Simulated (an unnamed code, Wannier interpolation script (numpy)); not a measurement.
# MgCd: cost and accuracy of the Hall conductivities

Cheaper and tighter settings are run for MgCd. Which results move, and what do they cost?

Method: PBEsol, plane waves, spinors with spin–orbit coupling; Wannier interpolation on the unnamed code's states.

### 1. The structure

Symmetry: R-3m, No. 166, trigonal system. The conventional cell has a = 3.225 Å, b = 3.225 Å, c = 14.451 Å, α = 90.00°, β = 90.00°, γ = 120.00°. Nearest to Mg lie 6 Cd at 3.04 Å and 6 Mg at 3.22 Å. Cd has 6 Mg at 3.04 Å and 6 Cd at 3.22 Å nearest. Farther neighbours are not listed.

The cell is taken from the Materials Project. The cell comes from a database of computed structures and need not be a phase that has been made.

### 2. SCF on spinors, the unnamed code

Without spin–orbit coupling the spin Hall conductivity of a non-magnetic crystal vanishes, so the run uses two-component states. It also sets the energy scale for the windows of the Wannier step. A path through the zone is solved too, as a test for the model.

input.yaml reads:

```yaml
crystal:
  lattice:
    - [1.6124705897, 0.930960329, 4.8171001975]
    - [-1.6124705897, 0.930960329, 4.8171001975]
    - [0.0, -1.8619206581, 4.8171001975]
  atoms:
    - { symbol: Mg, position: [0.5, 0.5, 0.5] }
    - { symbol: Cd, position: [0.0, 0.0, 0.0] }
kpoints:
  mp_grid: { grid: [6, 6, 6] }
  band_path:
    path:
      - [0.0, 0.0, 0.0]
      - [0.5, 0.5, 0.5]
      - [0.8084333113, 0.1915666887, 0.5]
      - [0.5, -0.1915666887, 0.1915666887]
      - [0.5, 0.0, 0.0]
      - [0.0, 0.0, 0.0]
    npoints: 15
scf:
  occupations: { method: fermi_dirac, width: 0.05 }
  n_extra_bands: 14
  max_iter: 120
hamiltonian:
  xc: pbesol
magnetization:
  noncollinear: true
  spin_orbit: true
output:
  write_bands: true
  eigenvalues: true
checkpoint:
  write: ck
```

On the command line:

```bash
> dft run input.yaml --threads 4 --pin off --max-ram 9216MiB --backend cpu --events-out ev --progress --plain --runs-dir out
```

Numbers of over 12 decimals in the logs are rounded to 6 here.

Log:

```text
[...]
k-point 0: bands = [... 26 lower, 2.1341, 2.1341, 8.6575, 8.6575, 10.0148, 10.0148, 21.3377, 21.3377, ... 10 higher]
  k-point 1: bands = [... 26 lower, 2.7335, 2.7335, 8.9715, 8.9715, 10.8398, 10.8398, 16.7693, 16.7693, ... 10 higher]
  k-point 2: bands = [... 26 lower, 4.6029, 4.6029, 10.0557, 10.0557, 11.6145, 11.6145, 13.2587, 13.2587, ... 10 higher]
  k-point 31: bands = [... 26 lower, 3.4785, 3.4785, 4.4977, 4.4977, 16.4834, 16.4834, 18.4589, 18.4589, ... 10 higher]
[key lines of the parts left out:]
SCF converged after 9 iterations
Magnetization: |M| = 0.0000 μB,  M = (+0.0000, +0.0000, +0.0000) μB
Free energy (F): -10098.857896 eV
Fermi energy:    10.151371 eV
```

Wall time 4.3 s (4 threads of Intel Xeon 6975P-C (Granite Rapids), shared host); peak memory 0.53 GiB.

This step gave:

| Item | Value |
| --- | --- |
| Fermi energy | 10.15 eV |

The run, held to time reversal, converged; its Fermi energy lies at 10.15 eV on this program's zero.

### 3. The Wannier set

Hall sums need up to millions of k-points, far too many to solve directly. Wannier functions carry the Hamiltonian from a coarse mesh to any point. States in the frozen window are kept exactly on the mesh, and the wide outer window gives the s and p orbitals states to project on.

Trial orbitals: Mg 3s, Mg 3p, Cd 5s, Cd 5p and Cd 4d (26 spinor functions). The windows are counted from the Fermi energy of the run before: outer to 32.0 eV above it, frozen to 2.0 eV.

input.yaml, the sections that differ from step 2:

```yaml
kpoints:
  mp_grid: { grid: [6, 6, 6] }
checkpoint:
  read: ck
output:
  wannier:
    kmesh: [4, 4, 4]
    projections:
      - { species: Mg, l: s, shell: 3 }
      - { species: Mg, l: p, shell: 3 }
      - { species: Cd, l: s, shell: 5 }
      - { species: Cd, l: p, shell: 5 }
      - { species: Cd, l: d, shell: 4 }
    seedname: w
    disentanglement: { window: [0.6, 42.14], frozen_window: [0.6, 12.15] }
# crystal, scf, hamiltonian, magnetization: as in step 2
```

Log:

```text
[...]
Mg: the file doesn't list 3p, so it is added from the neutral free atom; the dataset's partial waves leave at most 1.8e-2 of an orbital's norm unspanned inside its sphere
Cd: the file doesn't list 5p, so it is added from the neutral free atom; the dataset's partial waves leave at most 1.4e-2 of an orbital's norm unspanned inside its sphere
[...]
k-point 0: bands = [... 26 lower, 2.1341, 2.1341, 8.6575, 8.6575, 10.0149, 10.0149, 21.3377, 21.3377, ... 10 higher]
  k-point 1: bands = [... 26 lower, 2.7335, 2.7335, 8.9715, 8.9715, 10.8398, 10.8398, 16.7693, 16.7693, ... 10 higher]
  k-point 2: bands = [... 26 lower, 4.6029, 4.6029, 10.0557, 10.0557, 11.6145, 11.6145, 13.2587, 13.2587, ... 10 higher]
  k-point 31: bands = [... 26 lower, 3.4785, 3.4785, 4.4977, 4.4977, 16.4834, 16.4834, 18.4589, 18.4589, ... 10 higher]
[key lines of the parts left out:]
SCF converged after 2 iterations
Magnetization: |M| = 0.0000 μB,  M = (+0.0000, +0.0000, +0.0000) μB
Free energy (F): -10098.857896 eV
Fermi energy:    10.151372 eV
```

Wall time 7.6 s (4 threads); peak memory 0.62 GiB.

The run warns that some states missed the solver's threshold; the test on the path below shows whether that reached the model.

The run wrote the overlaps, projections and energies for the next step.

### 4. Interpolation on dense meshes

The spin Berry curvature peaks sharply where spin–orbit coupling splits states near the Fermi energy, so the sum is repeated on finer meshes, and a temperature smooths the occupation step.

A script picks the subspace from the projections, lowers the spread by a short descent, and takes spin and orbital operators from the orthonormalised projections. Pairs of states closer than 0.02 eV are damped in the spin and orbital sums (the key broadening serves the optics alone). Meshes are rounded to multiples of the Wannier mesh, and the results are averaged over the point group, which imposes its zeros and equalities. The tops of the windows are set anew from the energies on the Wannier mesh. The key l_leaves_out drops the listed p shells from the orbital operator. 

berry.in reads:

```
seed = w
model = projections
fermi_energy = 10.15137
temperature = 300
threads = 4
electrons = 14
meshes = 24 24 24  52 52 52  76 76 76
reduce_mesh = true
outer_window = 0.6 41.35
frozen_window = 0.6 12.15
subspace_iterations = 15
spread_steps = 150
start = atomic
l_leaves_out = 2 4  # p shells of the metals
broadening = 0.05
bands_file = bands.tsv
path = 0 0 0  0.5 0.5 0.5  0.80843331 0.19156669 0.5  0.5 -0.19156669 0.19156669  0.5 -0 -0  0 0 0
check_window = 1.5
```

On the command line:

```bash
> python berry.py berry.in
```

Log:

```text
Wannier interpolation of Berry-phase quantities

 bands 82, functions 26, k-points 64 (4 4 4), neighbours 8
 states in the outer window: 58 to 64; frozen: 14 to 18
 subspace: Omega_I = 22.9114 A^2 after 15 iterations; least singular value of the projections 1.36e-01; spread descent 37 steps; share on the trial orbitals 0.9877
 total spread 37.2213 A^2
   n      centre (A)                     spread (A^2)
   1    0.0000    0.0000    7.2257     2.0452
   2    0.0000    0.0000    7.2257     2.0452
   3    0.0000    0.0000    7.2257     1.8712
   4    0.0000    0.0000    7.2257     1.8712
   5    0.0000    0.0000    7.2257     1.9308
   6    0.0000    0.0000    7.2257     1.9308
[...]
sums are averaged over 24 operations of the point group (12 with time reversal)
 Fermi level of the model for 14 electrons at 300 K: 10.1835 eV (+32 meV from the typed one)

 bands on the path within 1.5 eV of the Fermi level: miss against the run's own, r.m.s. 200.0 meV, largest 522 meV (462 levels)
 model ready after 6 s

 anomalous Hall conductivity at the Fermi level (S/cm)
   mesh            T = 0: yz          zx          xy    |  T: yz          zx          xy       seconds   points summed
   24   24   24          0.0         0.0         0.0  |         0.0         0.0         0.0       3.6     13824
   52   52   52          0.0         0.0         0.0  |         0.0         0.0         0.0       3.9     14784
   76   76   76          0.0         0.0         0.0  |         0.0         0.0         0.0      11.9     42880
 mesh 24 24 24: spin Hall z:xy x:yz y:zx     -89.7     202.4     185.3; orbital     -30.1      49.2    -109.6; Nernst   0.000   0.000   0.000
 mesh 52 52 52: spin Hall z:xy x:yz y:zx     -81.6     161.4     148.8; orbital     -32.9      47.1    -108.1; Nernst   0.000   0.000   0.000
 mesh 76 76 76: spin Hall z:xy x:yz y:zx     -84.4     167.7     154.4; orbital     -32.3      47.9    -108.9; Nernst   0.000   0.000   0.000
 largest part removed by the averaging on the shifted mesh 24 24 24 (noise of model and mesh): ahc 0, shc 36, ohc 7

 at the Fermi level, T = 300 K: states below 13.999, density of states 0.703 /eV a cell
[...]
plasma energies xx yy zz (eV):    9.297    9.297    8.814
[...]
spin Hall conductivity ((hbar/e) S/cm); rows current, columns field
   x       -10.4        0.0        0.0
             0.0       10.4      167.7
             0.0     -154.4        0.0
   y         0.0       10.4     -167.7
            10.4        0.0        0.0
           154.4        0.0        0.0
   z         0.0      -84.4        0.0
            84.4        0.0        0.0
             0.0        0.0        0.0
 orbital (atom-centred) Hall conductivity ((hbar/e) S/cm); rows current, columns field
   x         1.4        0.0        0.0
             0.0       -1.4       47.9
             0.0      108.9        0.0
   y         0.0       -1.4      -47.9
            -1.4        0.0        0.0
          -108.9        0.0        0.0
   z         0.0      -32.3        0.0
            32.3        0.0        0.0
             0.0        0.0        0.0
[...]
done after 25 s
```

Run time: 26 s. Hardware: 4 threads; peak memory 0.31 GiB; 88 s of CPU time.

The model misses the run's bands near the Fermi energy by more than 50 meV r.m.s. or 400 meV, so its sums are not taken as properties.

This step gave:

| Property | Result |
| --- | --- |
| least singular value of the projections | 0.1362 |
| miss along the path near the Fermi energy, r.m.s. | 0.2000 eV |
| miss along the path near the Fermi energy, largest | 0.5221 eV |

### 5. Self-consistent run, the unnamed code

The chain is run anew with the self-consistent mesh, the Wannier mesh and the top of the frozen window raised together, so their effects aren't told apart.

input.yaml, the sections that differ from step 3:

```yaml
kpoints:
  mp_grid: { grid: [8, 8, 8] }
  band_path:
    path:
      - [0.0, 0.0, 0.0]
      - [0.5, 0.5, 0.5]
      - [0.8084333113, 0.1915666887, 0.5]
      - [0.5, -0.1915666887, 0.1915666887]
      - [0.5, 0.0, 0.0]
      - [0.0, 0.0, 0.0]
    npoints: 15
output:
  write_bands: true
  eigenvalues: true
checkpoint:
  write: ck
# crystal, scf, hamiltonian, magnetization: as in step 3
```

On the command line:

```bash
> dft run input.yaml --threads 4 --pin off --max-ram 9216MiB --backend cpu --events-out ev --progress --plain --runs-dir out
```

Log:

```text
[...]
Crystal: 2 atoms, lattice volume = 43.387 Å³
Basis set: ecut = 420 eV, 863 PW (Γ), FFT grids on a1−a3, a2−a3, a3
Bands: 44, of which v1, the nominal top of the filled ones, is band 30 counted from 1 (29 counted from 0)
Symmetry: 12 space group operations + 12 with time reversal
[...]
k-points: 65 of 512
[...]
k-point 0: bands = [... 26 lower, 2.1393, 2.1393, 8.6605, 8.6605, 10.0059, 10.0059, 21.3388, 21.3388, ... 10 higher]
  k-point 1: bands = [... 26 lower, 2.4725, 2.4725, 8.8301, 8.8301, 10.4828, 10.4828, 18.0737, 18.0737, ... 10 higher]
  k-point 2: bands = [... 26 lower, 3.5182, 3.5182, 9.4058, 9.4058, 11.7361, 11.7361, 14.2858, 14.2858, ... 10 higher]
  k-point 64: bands = [... 26 lower, 3.4972, 3.4972, 4.4799, 4.4799, 16.4815, 16.4815, 18.4578, 18.4578, ... 10 higher]
[key lines of the parts left out:]
SCF converged after 8 iterations
Magnetization: |M| = 0.0000 μB,  M = (+0.0000, +0.0000, +0.0000) μB
Free energy (F): -10098.944134 eV
Fermi energy:    10.196497 eV
```

Run time: 4.4 s. Hardware: 4 threads; peak memory 0.6 GiB.

Read from the output:

```yaml
fermi_energy: 10.20 eV
```

The run, held to time reversal, converged; its Fermi energy lies at 10.20 eV on this program's zero.

Against the run before, the free energy moves by -43 meV an atom.

### 6. The Wannier set

The Wannier step is made anew for this run.

Trial orbitals: Mg 3s, Mg 3p, Cd 5s, Cd 5p and Cd 4d (26 spinor functions). The windows are counted from the Fermi energy of the run before: outer to 32.0 eV above it, frozen to 3.0 eV.

input.yaml, the sections that differ from step 5:

```yaml
kpoints:
  mp_grid: { grid: [8, 8, 8] }
checkpoint:
  read: ck
output:
  wannier:
    kmesh: [5, 5, 5]
    projections:
      - { species: Mg, l: s, shell: 3 }
      - { species: Mg, l: p, shell: 3 }
      - { species: Cd, l: s, shell: 5 }
      - { species: Cd, l: p, shell: 5 }
      - { species: Cd, l: d, shell: 4 }
    seedname: w
    disentanglement: { window: [0.63, 42.18], frozen_window: [0.63, 13.2] }
# crystal, scf, hamiltonian, magnetization: as in step 5
```

Log:

```text
[...]
Crystal: 2 atoms, lattice volume = 43.387 Å³
Basis set: ecut = 420 eV, 863 PW (Γ), FFT grids on a1−a3, a2−a3, a3
Bands: 44, of which v1, the nominal top of the filled ones, is band 30 counted from 1 (29 counted from 0)
Symmetry: 12 space group operations + 12 with time reversal
[...]
k-points: 65 of 512
[...]
k-point 0: bands = [... 26 lower, 2.1393, 2.1393, 8.6605, 8.6605, 10.0059, 10.0059, 21.3388, 21.3388, ... 10 higher]
  k-point 1: bands = [... 26 lower, 2.4725, 2.4725, 8.8301, 8.8301, 10.4828, 10.4828, 18.0737, 18.0737, ... 10 higher]
  k-point 2: bands = [... 26 lower, 3.5182, 3.5182, 9.4058, 9.4058, 11.7361, 11.7361, 14.2858, 14.2858, ... 10 higher]
  k-point 64: bands = [... 26 lower, 3.4972, 3.4972, 4.4799, 4.4799, 16.4815, 16.4815, 18.4578, 18.4578, ... 10 higher]
[key lines of the parts left out:]
SCF converged after 2 iterations
Magnetization: |M| = 0.0000 μB,  M = (+0.0000, +0.0000, +0.0000) μB
Free energy (F): -10098.944134 eV
Fermi energy:    10.196499 eV
```

It took 12 s on 4 threads; peak memory 0.9 GiB; 34 s of CPU time.

The run warns that some states missed the solver's threshold; the test on the path below shows whether that reached the model.

The run wrote the overlaps, projections and energies for the next step.

### 7. Interpolation on dense meshes

The script again builds its own model from the overlaps and sums it.

berry.in: that of step 4 with these lines changed.

```diff
@@ -2,3 +2,3 @@
 model = projections
-fermi_energy = 10.15137
+fermi_energy = 10.19650
 temperature = 300
@@ -6,6 +6,6 @@
 electrons = 14
-meshes = 24 24 24  52 52 52  76 76 76
+meshes = 25 25 25  50 50 50  75 75 75
 reduce_mesh = true
-outer_window = 0.6 41.35
-frozen_window = 0.6 12.15
+outer_window = 0.63 41.34
+frozen_window = 0.63 13.20
 subspace_iterations = 15
```

On the command line:

```bash
> python berry.py berry.in
```

Log:

```text
Wannier interpolation of Berry-phase quantities

 bands 82, functions 26, k-points 125 (5 5 5), neighbours 8
 states in the outer window: 56 to 64; frozen: 14 to 20
 subspace: Omega_I = 25.1330 A^2 after 15 iterations; least singular value of the projections 1.31e-01; spread descent 44 steps; share on the trial orbitals 0.9892
 total spread 40.9667 A^2
   n      centre (A)                     spread (A^2)
   1    0.0000    0.0000    7.2257     2.3410
   2    0.0000    0.0000    7.2257     2.3410
   3    0.0000    0.0000    7.2257     2.0145
   4    0.0000    0.0000    7.2257     2.0145
   5    0.0000    0.0000    7.2257     2.2399
   6    0.0000    0.0000    7.2257     2.2399
[...]
sums are averaged over 24 operations of the point group (12 with time reversal)
 Fermi level of the model for 14 electrons at 300 K: 10.0887 eV (-108 meV from the typed one)

 bands on the path within 1.5 eV of the Fermi level: miss against the run's own, r.m.s. 113.4 meV, largest 298 meV (478 levels)
 model ready after 10 s

 anomalous Hall conductivity at the Fermi level (S/cm)
   mesh            T = 0: yz          zx          xy    |  T: yz          zx          xy       seconds   points summed
   25   25   25          0.0         0.0         0.0  |         0.0         0.0         0.0       4.8     15625
   50   50   50          0.0         0.0         0.0  |         0.0         0.0         0.0       4.6     14500
   75   75   75          0.0         0.0         0.0  |         0.0         0.0         0.0      13.4     43000
 mesh 25 25 25: spin Hall z:xy x:yz y:zx     -32.4     158.5     149.6; orbital     -60.4      74.0    -111.1; Nernst   0.000   0.000   0.000
 mesh 50 50 50: spin Hall z:xy x:yz y:zx     -37.1     181.2     171.3; orbital     -53.3      67.4    -113.6; Nernst   0.000   0.000   0.000
 mesh 75 75 75: spin Hall z:xy x:yz y:zx     -35.8     181.4     171.4; orbital     -53.2      69.0    -114.4; Nernst   0.000   0.000   0.000
 largest part removed by the averaging on the shifted mesh 25 25 25 (noise of model and mesh): ahc 0, shc 34, ohc 5

 at the Fermi level, T = 300 K: states below 13.999, density of states 0.781 /eV a cell
[...]
plasma energies xx yy zz (eV):    9.252    9.252    8.297
[...]
spin Hall conductivity ((hbar/e) S/cm); rows current, columns field
   x        -9.9        0.0        0.0
             0.0        9.9      181.4
             0.0     -171.4        0.0
   y         0.0        9.9     -181.4
             9.9        0.0        0.0
           171.4        0.0        0.0
   z         0.0      -35.8        0.0
            35.8        0.0        0.0
             0.0        0.0        0.0
 orbital (atom-centred) Hall conductivity ((hbar/e) S/cm); rows current, columns field
   x        -3.4        0.0        0.0
             0.0        3.4       69.0
             0.0      114.4        0.0
   y         0.0        3.4      -69.0
             3.4        0.0        0.0
          -114.4        0.0        0.0
   z         0.0      -53.2        0.0
            53.2        0.0        0.0
             0.0        0.0        0.0
[...]
done after 33 s
```

Elapsed: 33 s, on 4 threads; peak memory 0.55 GiB.

The model misses the run's bands near the Fermi energy by more than 50 meV r.m.s. or 400 meV, so its sums are not taken as properties.

This step gave:

| Item | Value |
| --- | --- |
| least singular value of the projections | 0.1313 |
| miss along the path near the Fermi energy, r.m.s. | 0.1134 eV |
| miss along the path near the Fermi energy, largest | 0.2981 eV |

### 8. Self-consistent run, the unnamed code

The chain is run anew with the self-consistent mesh, the Wannier mesh and the top of the frozen window raised together, so their effects aren't told apart.

input.yaml, the sections that differ from step 6:

```yaml
kpoints:
  mp_grid: { grid: [10, 10, 10] }
  band_path:
    path:
      - [0.0, 0.0, 0.0]
      - [0.5, 0.5, 0.5]
      - [0.8084333113, 0.1915666887, 0.5]
      - [0.5, -0.1915666887, 0.1915666887]
      - [0.5, 0.0, 0.0]
      - [0.0, 0.0, 0.0]
    npoints: 15
output:
  write_bands: true
  eigenvalues: true
checkpoint:
  write: ck
# crystal, scf, hamiltonian, magnetization: as in step 6
```

On the command line:

```bash
> dft run input.yaml --threads 4 --pin off --max-ram 9216MiB --backend cpu --events-out ev --progress --plain --runs-dir out
```

Log:

```text
[...]
Crystal: 2 atoms, lattice volume = 43.387 Å³
Basis set: ecut = 420 eV, 863 PW (Γ), FFT grids on a1−a3, a2−a3, a3
Bands: 44, of which v1, the nominal top of the filled ones, is band 30 counted from 1 (29 counted from 0)
Symmetry: 12 space group operations + 12 with time reversal
[...]
k-points: 116 of 1000
[...]
k-point 0: bands = [... 26 lower, 2.1377, 2.1377, 8.6608, 8.6608, 10.0099, 10.0099, 21.3388, 21.3388, ... 10 higher]
  k-point 1: bands = [... 26 lower, 2.3483, 2.3483, 8.7678, 8.7678, 10.3184, 10.3184, 18.8719, 18.8719, ... 10 higher]
  k-point 2: bands = [... 26 lower, 3.0098, 3.0098, 9.1220, 9.1220, 11.1726, 11.1726, 15.7448, 15.7448, ... 10 higher]
  k-point 115: bands = [... 26 lower, 3.4901, 3.4901, 4.4889, 4.4889, 16.4828, 16.4828, 18.4580, 18.4580, ... 10 higher]
[key lines of the parts left out:]
SCF converged after 8 iterations
Magnetization: |M| = 0.0000 μB,  M = (+0.0000, +0.0000, +0.0000) μB
Free energy (F): -10098.915937 eV
Fermi energy:    10.140767 eV
```

It took 5.8 s on 4 threads; peak memory 0.68 GiB.

Read from the output:

* Fermi energy: 10.14 eV

The run, held to time reversal, converged; its Fermi energy lies at 10.14 eV on this program's zero.

Against the run before, the free energy moves by 14 meV an atom.

[end of part 1 of 2]

[Logs and program files are shortened in this print: banners, set-up blocks, solver, clock and traceback lines can be left out without a mark of their own.]

[Logs are printed without paths, hosts, clocks, repeated set-up lines and the standing remarks that a program may print on its own settings, such as how far it seeks lower states.]

[Hosts, paths, dates, database ids (printed as entryN), source tags and the programs' standing remarks are cut or masked in the printed files.]

[Where a cell is said to come from a database of computed structures, the database is the Materials Project.]

[Lattice constants of own cells that a recipe calls measured were typed without a cited source.]
